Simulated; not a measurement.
# NaNdS2: spectral function in the small cell's zone, part 2 of 2

How much of the parent's band structure survives the superstructure in NaNdS2? Spin–orbit coupling is left out of the bands unless a step names it.

DFT, LDA+U, plane-wave PAW, default files, scalar-relativistic.

So far: The starting structure; Effective bands.

In doubt: a part-filled 4f shell, where there is one, can sit in one of many states, so energies may not be the lowest and differences between runs may mislead; derivatives with an open 4f shell can jump between states, which bears on forces and vibrations.

### Step 2. Effective bands (continued)

The DOS has structure finer than the step of the table below, so its rows give means over 1 eV, whole bins alone (the curve runs from -23.7 to 4.74 eV). Peaks (eV: height): total -22.2: 60, -3.8: 17.8, 2.4: 16.8, 4.0: 14.0; S 3p -1.9: 4.15, -1.5: 6.40, -1.3: 4.70, -0.5: 5.82; S 3s -10.6: 5.67, -10.3: 7.39; Nd 4f -3.8: 17.5, 2.4: 15.4, 2.6: 8.59, 4.0: 11.7; Nd 5d -10.6: 1.26, -1.5: 2.10, 3.1: 2.16, 3.7: 1.90.

* holds the states left over by the projection beside any projected weight of its own, shared among the starred shells. The DOS by E, zero at the valence-band maximum; means over each step; 7 of 11 lines; values in states/eV/cell:

| E (eV) | total | S 3p | S 3s | Nd 4f | Nd 5d | Nd 6s | Na 3s |
| --- | --- | --- | --- | --- | --- | --- | --- |
| -23 | 0 | 0 | 0 | 0 | 0 | 0 | 0 |
| -22 | 6.00 | 0.00579 | 0.00101 | 1.1e-4 | 0.00296 | 0.00133 | 7.4e-4 |
| -21 | 0 | 0 | 0 | 0 | 0 | 0 | 0 |
| -20 | 0 | 0 | 0 | 0 | 0 | 0 | 0 |
| -19 | 0 | 0 | 0 | 0 | 0 | 0 | 0 |
| -18 | 3.00 | 0.0413 | 0.0275 | 6.2e-4 | 0.0123 | 0.00632 | 0.00449 |
| -17 | 3.00 | 0.0485 | 0.0387 | 5.5e-4 | 0.0148 | 0.00795 | 0.00559 |
| -16 | 0 | 0 | 0 | 0 | 0 | 0 | 0 |
| -15 | 0 | 0 | 0 | 0 | 0 | 0 | 0 |
| -14 | 0 | 0 | 0 | 0 | 0 | 0 | 0 |
| -13 | 0 | 0 | 0 | 0 | 0 | 0 | 0 |
| -12 | 0 | 0 | 0 | 0 | 0 | 0 | 0 |
| -11 | 1.56 | 0.00131 | 1.13 | 0.00277 | 0.199 | 0.144 | 0.0517 |
| -10 | 2.44 | 0.00139 | 2.03 | 0.0149 | 0.213 | 0.0539 | 0.0492 |
| -9 | 0 | 0 | 0 | 0 | 0 | 0 | 0 |
| -8 | 0 | 0 | 0 | 0 | 0 | 0 | 0 |
| -7 | 0 | 0 | 0 | 0 | 0 | 0 | 0 |
| -6 | 0 | 0 | 0 | 0 | 0 | 0 | 0 |
| -5 | 0 | 0 | 0 | 0 | 0 | 0 | 0 |
| -4 | 3.00 | 0.0438 | 0.00216 | 2.93 | 0.00571 | 0.00328 | 0.00105 |
| -3 | 0.660 | 0.414 | 0.00493 | 0.00579 | 0.152 | 0.0489 | 0.0311 |
| -2 | 4.43 | 3.17 | 0.0426 | 0.0348 | 0.819 | 0.151 | 0.144 |
| -1 | 5.15 | 4.20 | 0.0505 | 0.0851 | 0.664 | 0.0348 | 0.0252 |
| 0 | 1.76 | 1.59 | 0.00430 | 0.0746 | 0.0571 | 0.00294 | 0.00575 |
| 1 | 0 | 0 | 0 | 0 | 0 | 0 | 0 |
| 2 | 2.50 | 0.0609 | 0.00509 | 2.18 | 0.216 | 0.00635 | 0.00852 |
| 3 | 3.49 | 0.258 | 0.0130 | 1.76 | 1.30 | 0.0368 | 0.0335 |
| 4 | 6.10 | 0.271 | 0.0570 | 4.03 | 1.45 | 0.0526 | 0.113 |

Simulated valence spectra by photon energy, shown to 13 eV, since a deeper line would dwarf them at some energies; the 100 % can be that line's tail at the edge; this run's widths, added to any smearing of the DOS itself: Gaussian 0.45 eV, Lorentzian 0.2 eV plus 0.05 an eV of depth. The intensity by binding energy, zero at the valence-band maximum; values in % of the maximum within 13 eV:

| binding energy (eV) | 21.2 eV | 40.8 eV | 60 eV | 1486.7 eV | 9251.7 eV |
| --- | --- | --- | --- | --- | --- |
| -1 | 2.30 | 1.17 | 1.36 | 1.42 | 0.761 |
| 0 | 27.5 | 8.55 | 13.0 | 11.8 | 2.97 |
| 1 | 85.9 | 28.8 | 34.9 | 35.4 | 11.9 |
| 2 | 72.4 | 28.2 | 28.9 | 31.8 | 13.3 |
| 3 | 16.0 | 16.7 | 16.2 | 17.2 | 4.37 |
| 4 | 15.0 | 76.8 | 76.8 | 76.9 | 5.80 |
| 5 | 1.60 | 5.04 | 4.96 | 5.32 | 1.73 |
| 6 | 0.713 | 2.07 | 1.95 | 2.47 | 1.92 |
| 7 | 0.428 | 1.66 | 1.45 | 2.28 | 2.63 |
| 8 | 0.291 | 2.02 | 1.65 | 3.22 | 4.34 |
| 9 | 0.212 | 4.10 | 3.21 | 7.59 | 10.5 |
| 10 | - | 24.1 | 18.8 | 49.5 | 67.4 |
| 11 | - | 18.3 | 13.8 | 36.3 | 50.4 |
| 12 | - | 4.28 | 3.02 | 7.25 | 11.2 |

Maxima picked by a test of local sharpness, so broad peaks and shoulders can be missing; peaks within 0.45 eV of a curve's cut are left out. Valence peaks, by row:

| photon energy (eV) | binding energy (eV) | height (% of the maximum within 13 eV) | main shell | its share (%) |
| --- | --- | --- | --- | --- |
| 21.2 | 3.785 | 19.53 | Nd 4f | 81.45 |
| 21.2 | 1.435 | 100 | S 3p | 72.72 |
| 21.2 | 0.6847 | 87.04 | S 3p | 87.02 |
| 40.8 | 22.18 | 36.06 | Na 2p | 93.93 |
| 40.8 | 17.83 | 86.23 | Nd 5p | 98.14 |
| 40.8 | 17.28 | 86.98 | Nd 5p | 98.25 |
| 40.8 | 10.43 | 36.38 | S 3s | 77.76 |
| 40.8 | 3.785 | 100 | Nd 4f | 98.34 |
| 40.8 | 1.485 | 37.3 | Nd 5d | 56.83 |
| 60 | 22.18 | 144.5 | Na 2p | 99.67 |
| 60 | 17.93 | 19.05 | Nd 5p | 77.42 |
| 60 | 10.38 | 27.73 | S 3s | 89.1 |
| 60 | 3.785 | 100 | Nd 4f | 98.32 |
| 60 | 1.435 | 38.05 | S 3p | 76.17 |
| 60 | 0.6347 | 37.6 | S 3p | 80.96 |
| 1487 | 22.18 | 26.33 | Na 2p | 90.28 |
| 1487 | 17.83 | 99.09 | Nd 5p | 98.05 |
| 1487 | 17.28 | 100.1 | Nd 5p | 98.02 |
| 1487 | 10.38 | 73.69 | S 3s | 91.45 |
| 1487 | 3.785 | 100 | Nd 4f | 97.93 |
| 1487 | 1.485 | 41.31 | S 3p | 55.36 |
| 9252 | 17.83 | 237.2 | Nd 5p | 99.33 |
| 9252 | 17.28 | 239.7 | Nd 5p | 99.26 |
| 9252 | 10.38 | 100 | S 3s | 93.17 |
| 9252 | 3.785 | 7.193 | Nd 4f | 75.39 |
| 9252 | 1.535 | 15.01 | Nd 5d | 44.64 |

The intensity has structure finer than the step of the table below, so its rows give means over 2 eV, whole bins alone (the curve runs from -23.7 to 1.44 eV). Peaks (eV: height): S K-beta -0.7: 99.9; S K-beta, E along x -1.5: 103; S K-beta, E along y -1.5: 103; S K-beta, E along z -0.8: 108; S L2,3 -10.4: 99.5.

Shapes are the site's partial DOS without matrix elements, which overweights lines from ligand s bands. The intensity by emission energy less the core level's binding energy, zero at the valence-band maximum; means over each step; values in % of the unpolarised maximum:

| emission energy less the core level's binding energy (eV) | S K-beta | S K-beta, E along x | S K-beta, E along y | S K-beta, E along z | S L2,3 |
| --- | --- | --- | --- | --- | --- |
| -22 | 0.149 | 0.149 | 0.149 | 0.150 | 0.120 |
| -20 | 0.223 | 0.225 | 0.225 | 0.219 | 0.220 |
| -18 | 0.779 | 0.811 | 0.811 | 0.716 | 0.996 |
| -16 | 0.458 | 0.497 | 0.497 | 0.381 | 0.642 |
| -14 | 0.240 | 0.245 | 0.245 | 0.229 | 0.997 |
| -12 | 0.291 | 0.293 | 0.293 | 0.287 | 8.10 |
| -10 | 0.436 | 0.438 | 0.438 | 0.433 | 47.3 |
| -8 | 0.705 | 0.709 | 0.709 | 0.697 | 2.35 |
| -6 | 1.54 | 1.55 | 1.55 | 1.51 | 0.617 |
| -4 | 7.28 | 7.40 | 7.40 | 7.02 | 0.349 |
| -2 | 70.3 | 71.8 | 71.8 | 67.1 | 1.57 |
| 0 | 51.2 | 49.1 | 49.1 | 55.5 | 0.635 |

Sums over each group's atoms; left-over states aren't shared out by site. Site centres, by row:

| group | element | shell | occupied states | centre of occupied part (eV) | centre up to the window's top (eV) |
| --- | --- | --- | --- | --- | --- |
| Nd1 | Nd | 6s | 0.4538 | -6.348 | -4.156 |
| Nd1 | Nd | 5p | 5.787 | -17.59 | -17.59 |
| Nd1 | Nd | 5d | 2.14 | -3.583 | 0.9476 |
| Nd1 | Nd | 4f | 3.148 | -3.65 | 1.931 |
| S2 | S | 3s | 3.336 | -10.29 | -9.697 |
| S2 | S | 3p | 9.52 | -1.455 | -1.101 |
| Na4 | Na | 3s | 0.3185 | -5.269 | -1.055 |
| Na4 | Na | 2p | 5.988 | -22.18 | -22.18 |

Recipe: projected DOS times atomic cross section and asymmetry factor (linear light, 0° from the polarisation), occupied states only, Fermi edge at 77 K, a Lorentzian width of 0.2 eV growing by 0.05 eV per eV of binding energy, and a resolution of 0.45 eV. Curves are cut 10 eV under the photon energy, above any shell that the free atom's threshold puts out of reach, or at the lower edge of the window: 9.3 eV at 21.2 eV, 23.7 eV at 40.8 eV, 23.7 eV at 60 eV, 23.7 eV at 1486.7 eV and 23.7 eV at 9251.7 eV. A star in tables and legends marks shells that hold the states left over by the projection (0.3 % of the filled ones), a stand-in for orbitals that the files don't project on. Matrix elements of the solid and inelastic losses aren't modelled, nor non-dipole terms, which matter above 3 keV.

How the area divides among the shells (%):

| shell | 21.2 eV | 40.8 eV | 60 eV | 1486.7 eV | 9251.7 eV |
| --- | --- | --- | --- | --- | --- |
| Nd 5p | 0.0 | 44.7 | 7.3 | 44.2 | 77.3 |
| Nd 5d | 19.9 | 8.9 | 2.2 | 4.9 | 1.7 |
| Nd 4f | 6.5 | 18.4 | 17.2 | 15.7 | 0.6 |
| S 3s | 0.0 | 8.5 | 6.9 | 17.4 | 17.3 |
| S 3p | 73.3 | 5.8 | 12.5 | 9.1 | 1.1 |
| Na 2p | 0.0 | 13.4 | 53.6 | 8.1 | 0.6 |

States with weight above 0.08 nearest the zero at Γ of the zone, within the window kept, -3.9 to 5.0 eV (levels that the program groups as degenerate share a row):

| E (eV) | weight, total | spin |
| --- | --- | --- |
| -2.92 | 0.09 | down |
| -1.62 | 0.22 | up |
| -1.55 | 0.20 | down |
| -0.09 | 0.89 | up |
| -0.05 | 0.90 | down |
| -0.03 | 1.91 | down |
| 0.00 | 1.88 | up |
| 2.56 | 0.52 | up |
| 2.61 | 1.04 | up |
| 2.62 | 0.51 | up |

States with weight above 0.08 nearest the zero at X of the zone, within the window kept, -3.9 to 5.0 eV (levels that the program groups as degenerate share a row):

| E (eV) | weight, total | spin |
| --- | --- | --- |
| -1.75 | 0.93 | up |
| -1.69 | 0.93 | down |
| -1.42 | 0.08 | up |
| -1.12 | 0.12 | up |
| -1.07 | 0.11 | down |
| -0.58 | 0.95 | down |
| -0.56 | 0.93 | up |
| -0.55 | 0.93 | down |
| -0.41 | 0.92 | up |
| 2.01 | 0.75 | up |

States with weight above 0.08 nearest the zero at U of the zone, within the window kept, -3.9 to 5.0 eV (levels that the program groups as degenerate share a row):

| E (eV) | weight, total | spin |
| --- | --- | --- |
| -1.84 | 0.59 | up |
| -1.79 | 0.55 | down |
| -1.71 | 0.91 | down |
| -1.66 | 0.89 | up |
| -1.41 | 0.63 | up |
| -1.41 | 0.70 | down |
| -1.00 | 0.14 | up |
| -1.00 | 0.14 | down |
| -0.50 | 0.69 | up |
| -0.48 | 0.67 | down |

States with weight above 0.08 nearest the zero at K of the zone, within the window kept, -3.9 to 5.0 eV (levels that the program groups as degenerate share a row):

| E (eV) | weight, total | spin |
| --- | --- | --- |
| -1.85 | 0.59 | up |
| -1.85 | 0.65 | down |
| -1.55 | 0.87 | up |
| -1.49 | 0.86 | down |
| -1.49 | 0.52 | up |
| -1.44 | 0.55 | down |
| -0.72 | 0.28 | down |
| -0.70 | 0.31 | up |
| -0.42 | 0.45 | down |
| -0.35 | 0.47 | up |

At this lattice the functional leaves a pressure of -3.8 GPa, which narrows the bands against the functional's own equilibrium.

### Step 3. Results

| Item | Value |
| --- | --- |
| least gap of the main run, on its meshes and path | 2.01 eV |
| valence top among the solved points | 0.00 eV, weight 0.94 at (0.00, 0.00, 0.00) of the small cell's zone |
| conduction bottom among the solved points | 2.01 eV, weight 0.75 at (0.50, 0.51, 1.00) of the small cell's zone |
| weight of the stored levels near the edges (6 eV each way at most) held by levels of under half a state | 27 %, in 12.9 levels a point |
| strongest listed peak within 13 eV of the zero, at 1486.7 eV | 3.8 eV binding, mostly Nd 4f |
| strongest listed peak within 13 eV of the zero, at 21.2 eV | 1.4 eV binding, mostly S 3p |
| Nd 4f centre of the filled part | -3.65 eV (3.1 states an atom) |

In words: In NaNdS2, 24 % of the unfolded weight of the stored levels near the edges (6 eV each way at most) lies in levels of weight 0.8 or more, which follow one band of the small cell, and 27 % in levels under 0.5; close or degenerate levels can share a band's weight without a visible splitting, and the cell has a gap of 2.01 eV. At 21.2 eV the valence spectrum has its highest listed peaks within 8.85 eV at 0.7 eV (S 3p) and 1.4 eV (S 3p). At 1486.7 eV the valence spectrum has its highest listed peaks within 13 eV at 1.5 eV (S 3p), 3.8 eV (Nd 4f) and 10.4 eV (S 3s), and the deeper Nd 5p line at 17.3 eV is higher still (without the spin–orbit splitting that a measurement shows). The shell named is the one with most of the intensity, cross sections included, not always the one with most states there. The S 3p share drops to 6 % at 40.8 eV: its radial node makes the dipole matrix element pass through a Cooper minimum near there. The state is magnetic, reached from one typed start; no other magnetic start was tried. The structure comes from a computed Materials Project entry, not from a measurement. Band theory can't give the multiplets or the screened and unscreened peaks that open f shells show in photoemission, so the f part is a rough guide. Spin–orbit coupling is left out, which matters for the heavy atoms here. Semilocal Kohn–Sham gaps are too small. The cell isn't relaxed at this level (forces up to 0.36 eV/Å). The small cell is a construct: the lattice that results if the sites told apart by the superstructure are taken as alike. No such crystal need exist. Point labels of the unfolded spectra are those of the small cell's ideal zone; band tables of other cells use their own zones, and a strained cell shifts the points a little. In an ordered cell, fractional weights come from the new period, which folds the small cell's bands onto each other and mixes them.

Cost of the run (SCF, states at listed k-points, bands and DOS, LDA+U, spin-polarised, NaNdS2, 4 atoms, k-mesh 8×8×8, cutoff 420 eV, dense mesh 10×10×10): 19 s of wall time on 4 threads of Intel Xeon Platinum 8559C (Emerald Rapids), shared host.

[Hosts, paths, dates, database ids (printed as entryN), source tags and the programs' standing remarks are cut or masked in the printed files.]

[Maps of the electrostatic potential energy from the program leave out the sawtooth potential of an applied field or a dipole correction, so their vacuum need not be flat; work functions include it.]
